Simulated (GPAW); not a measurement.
Planning a run of GPAW 26.7.0 on Li2HN (R3m). The input:

```python
import json
import numpy as np
from gpaw.mpi import world
from gpaw.response.g0w0 import G0W0

gw = G0W0('full.gpw',
    filename='gw',
    kpts=[0],
    bands=(2, 6),
    ecut=100,
    nbands=77,
    integrate_gamma='WS',
    ppa=True)
gw.calculate()
res = {mode: {k: v for k, v in r.items() if k != 'sigma_eskwn'}
       for mode, r in gw.all_results.items()}

if world.rank == 0:
    with open('result.json', 'w') as f:
        json.dump(res, f, default=lambda x: x.tolist())
```

```sh
mpirun -n 4 gpaw python run.py
```

The stored states that it reads are on a 4×4×4 mesh. It takes space group R3m (No. 160, trigonal). Conventional cell: a = 3.603 Å, b = 3.603 Å, c = 9.097 Å, α = 90.00°, β = 90.00°, γ = 120.00°. Nearest to Li lie 1 H at 1.76 Å and 3 N at 2.09 Å. Nearest to Li lie 4 N at 2.07 to 2.29 Å and 3 H at 2.08 Å. H has 1 N at 1.03 Å and 4 Li at 1.76 to 2.08 Å nearest. Nearest to N lie 1 H at 1.03 Å and 7 Li at 2.07 to 2.29 Å. Farther neighbours and most contacts between anions are not listed.

Question: How long will it take on 4 MPI ranks of Arm Neoverse V1, shared host, and how much memory?

It took 18 s; on shared hardware allow 9 s to 36 s. Peak host memory was 0.87 GiB.

The screening grows as filled bands × empty bands × pairs of k points, times the square of the screening basis for the matrix.

[Paths, hosts, dates, memory and timing lines, banners, echoed tables and standing remarks are left out of the program output.]

[Logs are printed without paths, hosts, clocks, repeated set-up lines and the standing remarks that a program may print on its own settings, such as how far it seeks lower states.]

[Runs of the session that timed out or met a known fault of the program may be left out.]

[Hosts, paths, dates, database ids (printed as entryN), source tags and the programs' standing remarks are cut or masked in the printed files.]
